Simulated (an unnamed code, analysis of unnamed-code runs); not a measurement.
## YPO4 (I4_1/amd):H_i (−1), local modes and isotope shifts

Which modes are local to H_i in YPO4 (I4_1/amd), and how do they shift with mass?

Program: the unnamed code. Level of theory: plane-wave PAW DFT, LDA; finite-displacement force constants among the atoms nearest to a defect, the others at rest. Results are calculated unless marked as measured.

## (1) The starting structure

The cell holds 49 atoms: 8 Y, 8 P, 32 O and 1 H. Its edges and angles: a = 9.052 Å, b = 9.052 Å, c = 9.634 Å, α = 57.9°, β = 57.9°, γ = 64.3°. It derives from YPO4 (space group I4_1/amd). Nearest the centre at fractional (0.839, 0.286, 0.911): H49 at 0.09 Å, Y8 at 2.12 Å, Y1 at 2.12 Å, O35 at 2.20 Å, O28 at 2.21 Å, O40 at 2.31 Å, O17 at 2.31 Å, O31 at 2.67 Å. The cell carries charge −1.

The cell's shortest repeat is 9.1 Å.

## (2) Vibrational modes, charge −1

Displacing only the atoms next to the defect is far cheaper than the whole cell and serves for modes that stay there; each atom costs up to six self-consistent solves.

The 8 atoms nearest to the defect's starting centre are displaced in turn, the others stay at rest.

The choice cuts a shell of neighbours at 2.68 Å, so modes on the outermost atoms depend on the cut, which can also split degenerate modes.

File phon.qm1/input.yaml:

```yaml
crystal:
  lattice:
    - [0.0, 6.81200322, 5.96132021]
    - [6.81200322, 0.0, 5.96132021]
    - [6.81200322, 6.81200322, 0.0]
  atoms:
    - { symbol: "Y", position: [-0.01090170417, 0.02144366854, -0.01037336851] }
    - { symbol: "Y", position: [0.24985183603, 0.25077471327, 0.25241719227] }
    - { symbol: "Y", position: [0.5039182793, 0.50345123702, 0.50034906886] }
    - { symbol: "Y", position: [0.74728154976, 0.74797275927, 0.75189532753] }
    - { symbol: "Y", position: [0.12289036144, 0.62751272604, 0.87571054886] }
    - { symbol: "Y", position: [0.36822088697, 0.87543298636, 0.12834674248] }
    - { symbol: "Y", position: [0.62879206417, 0.12698054196, 0.37290791161] }
    - { symbol: "Y", position: [0.87576093581, 0.364714363, 0.64633624961] }
    - { symbol: P, position: [0.12281149081, 0.62511551502, 0.37706536567] }
    - { symbol: P, position: [0.37365947483, 0.87836528372, 0.62592859625] }
    - { symbol: P, position: [0.62332025669, 0.11668604831, 0.8712896428] }
    - { symbol: P, position: [0.87915312407, 0.37301144292, 0.13061407658] }
    - { symbol: P, position: [-0.00199163168, 0.00099860632, 0.50327594555] }
    - { symbol: P, position: [0.26461516677, 0.2463999192, 0.74160616029] }
    - { symbol: P, position: [0.49318110194, 0.50568364708, -0.00207487502] }
    - { symbol: P, position: [0.75092836744, 0.75216772838, 0.25003610813] }
    - { symbol: O, position: [0.12577145826, 0.24231224337, 0.70172364192] }
    - { symbol: O, position: [0.32003432943, 0.50935390478, 1.00160179712] }
    - { symbol: O, position: [0.58349836426, 0.75818656551, 0.23997301294] }
    - { symbol: O, position: [0.82957365564, 0.0050944741, 0.49814633068] }
    - { symbol: O, position: [0.20714428784, 0.88145228837, 0.79634235243] }
    - { symbol: O, position: [0.46195209063, 0.12712193642, 0.04465491676] }
    - { symbol: O, position: [0.70665633888, 0.38735250277, 0.29375933414] }
    - { symbol: O, position: [0.9586091832, 0.62780198432, 0.55088280516] }
    - { symbol: O, position: [0.12942751766, 0.45914185983, 0.36662605966] }
    - { symbol: O, position: [0.38036357831, 0.71063129291, 0.61705120837] }
    - { symbol: O, position: [0.60902734842, 0.95911988386, 0.86186490463] }
    - { symbol: O, position: [0.89899818349, 0.19066229461, 0.14289394953] }
    - { symbol: O, position: [0.00489245869, 0.83209312486, 0.67219700185] }
    - { symbol: O, position: [0.25368034994, 0.0866339617, 0.92029391652] }
    - { symbol: O, position: [0.51282711497, 0.3333465907, 0.16050169206] }
    - { symbol: O, position: [0.75505572154, 0.58785594329, 0.42243304243] }
    - { symbol: O, position: [0.16791966376, 0.9921144664, 0.33554593462] }
    - { symbol: O, position: [0.44589218087, 0.23697257935, 0.58403473734] }
    - { symbol: O, position: [0.6433951189, 0.51798127243, 0.81556406227] }
    - { symbol: O, position: [0.92072340783, 0.74172803387, 0.08406021101] }
    - { symbol: O, position: [0.0449559184, 0.37668472233, 0.13428262246] }
    - { symbol: O, position: [0.2942843356, 0.61505252865, 0.38308545559] }
    - { symbol: O, position: [0.54312390888, 0.87323967512, 0.63002720051] }
    - { symbol: O, position: [0.80614249608, 0.07679151723, 0.86718938417] }
    - { symbol: O, position: [0.11060013498, 0.79751363718, 0.21275536073] }
    - { symbol: O, position: [0.36676144945, 0.04728166841, 0.45702017393] }
    - { symbol: O, position: [0.61533178918, 0.29537641483, 0.71152404898] }
    - { symbol: O, position: [0.8692697082, 0.53558765815, 0.95827513997] }
    - { symbol: O, position: [0.24219049586, 0.41976478015, 0.75203762881] }
    - { symbol: O, position: [0.48819704302, 0.66882323282, 0.01227000167] }
    - { symbol: O, position: [0.73862804801, 0.92598666521, 0.25271785203] }
    - { symbol: O, position: [0.99102387009, 0.17141680265, 0.50635307507] }
    - { symbol: H, position: [0.84599411751, 0.27948462499, 0.90440815941] }
  host:
    repeats: [1, 1, 1]
    atoms:
      - { symbol: "Y", position: [0.0, 0.0, 0.0] }
      - { symbol: "Y", position: [0.25, 0.25, 0.25] }
      # ... 46 more atoms of the perfect host
total_charge: -1
basis:
  ecutwfc: 420
  xc_grid: 2
hamiltonian:
  xc: lda
kpoints:
  mp_grid: { grid: [1, 1, 1] }
scf:
  occupations: { method: fermi_dirac, width: 0.01 }
  max_iter: 80
output: {}
checkpoint:
  read: "../qm1.relax_smeared.run"
  write: "../phon.qm1.run"
  compress: false
  write_wavefunctions: false
  write_every: 100000
phonons:
  supercell: [1, 1, 1]
  displaced_sites: [0, 7, 16, 27, 30, 34, 39, 48]
```

On the command line:

```sh
> dft run input.yaml --threads 4 --pin off --max-ram 7536MiB --backend cpu --events-out ev --progress --plain --runs-dir out
```

Numbers of over 12 decimals in the logs are rounded to 6 here.

The program printed:

```text
[... repeated set-up lines and file paths are left out, and long positions are rounded to six places ...]
Engine: dft, aarch64-unknown-linux-gnu
Pseudopotentials: kind: paw
Pseudopotential: Y, paw, valence charge 11, recommended cutoff 420 eV (normal), Y.paw
Pseudopotential: P, paw, valence charge 5, recommended cutoff 420 eV (normal), P.paw
Pseudopotential: O, paw, valence charge 6, recommended cutoff 420 eV (normal), O.paw
Pseudopotential: H, paw, valence charge 1, recommended cutoff 420 eV (normal), H.paw
Functional definition: SPW92
  exchange = slater_x
  correlation = pw_c
Crystal: 49 atoms, lattice volume = 553.251 Å³
Basis set: ecut = 420 eV, 10759 PW (Γ), exchange–correlation on 128×128×144 points (8 copies of the dense FFT grid, shifted against one another)
Bands: 210, of which v1, the nominal top of the filled ones, is band 161 counted from 1 (160 counted from 0)
Symmetry: 1 space group operations
k-points: 1
Non-local potential: Y, projectors of the file, l = 0: 3, l = 1: 2, l = 2: 2, l = 3: 1
Non-local potential: P, projectors of the file, l = 0: 2, l = 1: 2, l = 2: 2
Non-local potential: O, projectors of the file, l = 0: 2, l = 1: 2, l = 2: 1
Non-local potential: H, projectors of the file, l = 0: 2, l = 1: 1
PAW form: soft (Blöchl's): semilocal exchange-correlation on the pseudo side does not see the compensation charge
PAW frozen core: Y, regenerated for the run's functional, and the local potential with it (the file was generated under x = pbe(κ = 0.804, μ = 0.219515), c = pbe(β = 0.066725))
PAW frozen core: P, regenerated for the run's functional, and the local potential with it (the file was generated under x = pbe(κ = 0.804, μ = 0.219515), c = pbe(β = 0.066725))
PAW frozen core: O, regenerated for the run's functional, and the local potential with it (the file was generated under x = pbe(κ = 0.804, μ = 0.219515), c = pbe(β = 0.066725))
PAW one-centre angular grid: Y, 590 points (default); XC on 64 Gauss nodes
PAW one-centre angular grid: P, 110 points (default); XC on 64 Gauss nodes
PAW one-centre angular grid: O, 110 points (default); XC on 64 Gauss nodes
PAW one-centre angular grid: H, 110 points (default); XC on 64 Gauss nodes
Initial density: read from a saved state, or passed on in memory by an earlier SCF of this step, an earlier step, the calling program or the single point that the run made first
Initial wavefunctions: those read from a saved state, or passed on in memory by an earlier step or the calling program
Functional: x = slater, c = lda
iter 1 solved again at ethr=1.12e-11 eV; its pass at ethr=3.10e-3 eV (dr2=3.60e-8 eV) is discarded
SCF iter   1: F=—  HF=-53614.518728 eV  |F-HF|=—  |Δ(HF+E_count)|=         —  Δρ=2.62e-6  dr2=3.60e-8  ethr=1.12e-11  ⟨swp⟩=2.0  Hψ=587  notcnv=0
preconditioner: auto → Resta (q_TF=auto, 2.493 Å⁻¹)  ε∞=3.7  [insulator: Δε(μ)=3.747 eV  Ē_g=16.824 eV  σ=0.010 eV  W_gap=1.00  n_scr=152 (ndim 8)  ℏωp=27.6 eV  f_vac=0.018  D(μ)=0.00/eV (n_scr^D=0)  ε∞_Penn≈3.7]
SCF iter   2: F=—  HF=-53614.518728 eV  |F-HF|=—  |Δ(HF+E_count)|=   1.97e-9  Δρ=1.58e-6  dr2=1.50e-8  ethr=1.12e-11  ⟨swp⟩=1.0  Hψ=210  notcnv=0
SCF iter   3: F=—  HF=-53614.518728 eV  |F-HF|=—  |Δ(HF+E_count)|=  9.39e-10  Δρ=4.37e-7  dr2=9.05e-10  ethr=4.65e-12  ⟨swp⟩=3.0  Hψ=360  notcnv=0
SCF iter   4: F=—  HF=-53614.518728 eV  |F-HF|=—  |Δ(HF+E_count)|=  1.60e-10  Δρ=1.44e-7  dr2=8.76e-11  ethr=1.00e-12  ⟨swp⟩=2.0  Hψ=258  notcnv=0
SCF iter   5: F=-53614.518728 eV  HF=-53614.518728 eV  |F-HF|=0.00e0  |Δ(HF+E_count)|=  1.46e-11  Δρ=3.33e-8  dr2=5.74e-12  ethr=1.00e-12  ⟨swp⟩=5.0  Hψ=596  notcnv=0
SCF 1 converged in 5 iterations: F = -53614.518728 eV  dr2 = 5.74e-12
[...]
SCF 2 converged in 8 iterations: F = -53614.518704 eV  dr2 = 4.56e-12
[...]
SCF 3 converged in 4 iterations: F = -53614.518703 eV  dr2 = 1.16e-12
[...]
SCF 8 converged in 8 iterations: F = -53614.518708 eV  dr2 = 1.75e-12
[...]
SCF 9 converged in 4 iterations: F = -53614.518710 eV  dr2 = 7.73e-13
[...]
SCF 10 converged in 9 iterations: F = -53614.518618 eV  dr2 = 1.01e-12
[...]
SCF 11 converged in 4 iterations: F = -53614.518619 eV  dr2 = 3.50e-12
[...]
SCF 12 converged in 9 iterations: F = -53614.518666 eV  dr2 = 5.94e-13
[...]
SCF 13 converged in 4 iterations: F = -53614.518667 eV  dr2 = 1.36e-12
[...]
SCF 14 converged in 9 iterations: F = -53614.518616 eV  dr2 = 9.11e-13
[...]
SCF 45 converged in 4 iterations: F = -53614.518683 eV  dr2 = 1.15e-12
[...]
SCF 46 converged in 9 iterations: F = -53614.518685 eV  dr2 = 5.40e-13
[...]
SCF 47 converged in 4 iterations: F = -53614.518681 eV  dr2 = 1.56e-12
[...]
SCF 48 converged in 9 iterations: F = -53614.518675 eV  dr2 = 1.11e-12
[...]
SCF 49 converged in 4 iterations: F = -53614.518676 eV  dr2 = 1.11e-12
SCF converged after 5 iterations
Free energy (F): -53614.518728 eV
Harris-Foulkes:  -53614.518728 eV  (|F-HF|=0.00e0)
Internal energy: -53614.518728 eV  (E = F + TS)
E sigma→0 (E₀):  -53614.518728 eV
Fermi energy:    11.093538 eV
--- Per-component energies (eV) ---
  E_band       = -1107.399971
  E_kinetic    = 8795.963853
  E_local      = -16626.498533  (includes V_loc(G=0)·N_el)
  E_nonlocal   = 2289.703488
  E_hartree    = 5650.266681
  E_xc         = -4247.464407
  E_vxc        = -5143.285758  (∫ρ·V_xc dr)
  E_paw        = -30846.683895  (= ΣΔE_a)
  E_vpaw       = -1723.897363  (= ΣTr[D̂ρ^β])
  E_aug_tail   = 0.080970  (compensation charges beyond the density's cutoff)
  E_ewald      = -18636.563871
  E_core_change = 6.676986  (= ΣΔE_core)
  E_smearing   = -0.000000  (= −TS)
  E_closure    = -0.000000  (closes the sum)
  E_deformation_potential = -16.977077  (in the stress; not in F)
  Σ components = -53614.518728   (vs F -53614.518728, Δ=0.00e0)
--- Forces (eV/Å), atoms counted from 1 ---
  atom   1  Y     -0.00021157     0.00087970    -0.00020032
  atom   2  Y      0.00033716     0.00004800     0.00068830
  [... 5 atoms left out ...]
  atom   8  Y      0.00002940    -0.00043319     0.00064117
  [... 6 atoms left out ...]
  atom  15  P     -0.00012711    -0.00039401     0.00018197
  [... 1 atom left out ...]
  atom  17  O      0.00014614     0.00020208     0.00005984
  [... 10 atoms left out ...]
  atom  28  O      0.00012819    -0.00020686    -0.00012915
  [... 2 atoms left out ...]
  atom  31  O     -0.00043754    -0.00021912    -0.00015300
  [... 3 atoms left out ...]
  atom  35  O      0.00054096     0.00013518    -0.00054606
  [... 4 atoms left out ...]
  atom  40  O      0.00057053     0.00014813    -0.00005077
  [... 3 atoms left out ...]
  atom  44  O     -0.00018194     0.00016544    -0.00003830
  [... 4 atoms left out ...]
  atom  49  H      0.00082630     0.00021153    -0.00012799
  max |Σ_I F_I| component: 9.91e-7 eV/Å
--- Band table (eV) ---
  k-point 0: bands = ["-32.6025", "-32.5903", "-32.5875", "-32.5770", [... 202 left out ...] "16.5671", "16.7065", "16.7659", "16.8263"]
--- Phonons: 48 displaced members + reference (amplitude 0.0025 Å, Σ member SCF iterations 301) ---
  symmetry images taken by strict's conditions (phonons.symmetry_images: auto; settled by no image being taken that strict refuses)
  force constants formed among 8 of 49 sites (Y 0, Y 7, O 16, O 27, O 30, O 34, O 39, H 48); the other 41 at rest. The modes move the named sites alone.
  the frequencies, the zero-point energy and the sums are of the block with the acoustic sum rule laid on its rows. Row sums over every site: 2.6e-4 eV/Å² at the most
  transpose residual: 2.9e-4 eV/Å²
  largest component of a force at the reference: 8.8e-4 eV/Å on a named site, 9.6e-4 eV/Å on a site at rest
  frequencies among the named sites at Γ of the cell (cm⁻¹): 152.26 189.55 200.15 210.40 211.60 233.67 284.58 302.78 338.41 342.73 359.92 398.96 402.18 432.17 454.87 460.39 846.00 859.58 897.13 910.11 938.57 972.07 1279.60 1404.17
  unstable modes among the named sites: 0
  frequencies as built, with no sum rule (cm⁻¹): 152.26 189.54 200.15 210.41 211.60 233.67 284.58 302.78 338.42 342.74 359.92 398.96 402.18 432.17 454.87 460.39 846.00 859.59 897.13 910.11 938.57 972.07 1279.59 1404.17
  zero-point energy: 0.810972 eV/cell   skipped modes (ω ≤ 0): 0
  not written: the harmonic force-constant file, the file of eigenvectors (these modes' are written with the force constants), the density of states and the dispersion, which are of every site
```

The job ended after 2.1 min (4 threads of Arm Neoverse V1, shared host; peak memory 0.71 GiB; 7.9 min of CPU time).

Reading the cycles: dr2 is the Hartree energy of the density residual (eV), the measure of convergence; HF is the Harris–Foulkes estimate of the energy, which meets the free energy F at convergence.

Frequencies (cm⁻¹): 152, 190, 200, 210, 212, 234, 285, 303, 338, 343, 360, 399, 402, 432, 455, 460, 846, 860, 897, 910, 939, 972, 1280, 1404.

The highest modes, neighbours within 0.3 cm⁻¹ together, with the atoms that hold the largest share of the mass-weighted motion:

```csv
mode (cm⁻¹),modes,mostly on,share
1404,1,H49,0.98
1280,1,H49,0.97
972,1,H49 and 2 O,0.97
939,1,4 O atoms,0.98
910,1,3 O atoms,0.95
897,1,O28,0.88
860,1,4 O atoms,0.83
846,1,H49 and 4 O,0.98
460,1,O35,0.82
455,1,O28,0.83
432,1,O31,0.80
402,1,4 O atoms,0.97
```

Displacements in the mode at 1404 cm⁻¹, the longest set to 1:

```csv
atom,x,y,z
H49,0.00,0.98,-0.20
O28,-0.02,-0.01,0.00
O35,0.02,-0.01,0.00
```

The same force constants with one atom's mass changed (harmonic; one of equivalent atoms and modes; a selection: the three modes with most weight on each atom were tried, and rows pass where the shift fits the atom's share). 0.113 u is the muon, whose zero-point motion makes the harmonic value poor.

```csv
atom,mass (u),new mass (u),mode (cm⁻¹),with the new mass (cm⁻¹),old over new
H49,1.008,0.113,1404,4160,0.338
H49,1.008,2.014,1404,1009,1.392
H49,1.008,2.014,1280,961,1.331
O35,15.999,17.999,910,882,1.032
O28,15.999,17.999,897,853,1.052
O35,15.999,17.999,460,437,1.054
O28,15.999,17.999,455,436,1.044
O28,15.999,17.999,338,321,1.054
```

## (3) What came out

```
atoms displaced      : 8
highest modes        : 1404, 1280, 972, 939 cm⁻¹
highest mode lies on : H49, share 0.98
```

**Reading.** The highest mode among the displaced atoms lies at 1404 cm⁻¹, with a share of 0.98 on H49. More than 3 % above the host's highest zone-centre mode (1186 cm⁻¹, from a linear-response run of the host's unit cell, which may be at another functional or a lower cutoff, so it is good to some per cent) lie 1404 cm⁻¹ (H49), 1280 cm⁻¹ (H49). A mode above the host's spectrum can't spread into the crystal, and holding atoms can only lower the highest mode, so that one is local unless the host has higher modes off the zone centre. In the relaxed cell the nearest neighbours of H49 are Y1 at 2.07 Å, Y8 at 2.07 Å and O35 at 2.24 Å. Whether the electrons beyond those of H⁺ bind to the hydrogen or fill the cell's lowest conduction state wasn't tested here; in the second case these are the modes of H⁺ beside free electrons. Deuterium moves the 1404 cm⁻¹ mode to 1009 cm⁻¹, a ratio of 1.392 against √2 = 1.414 for a hydrogen on a fixed wall. The deuterium mode falls into the host's spectrum, where it can mix. Limits: harmonic modes at zero temperature, the far atoms held, one cell of 49 atoms sampled at the zone centre, and LDA's own bond lengths, which move frequencies by a few per cent.

[Logs are printed without paths, hosts, clocks, repeated set-up lines and the standing remarks that a program may print on its own settings, such as how far it seeks lower states.]

[Hosts, paths, dates, database ids (printed as entryN), source tags and the programs' standing remarks are cut or masked in the printed files.]

[For some hosts the program warned that the k-mesh of the response run may be too coarse for force constants and the static dielectric constant; such warnings are not shown here.]
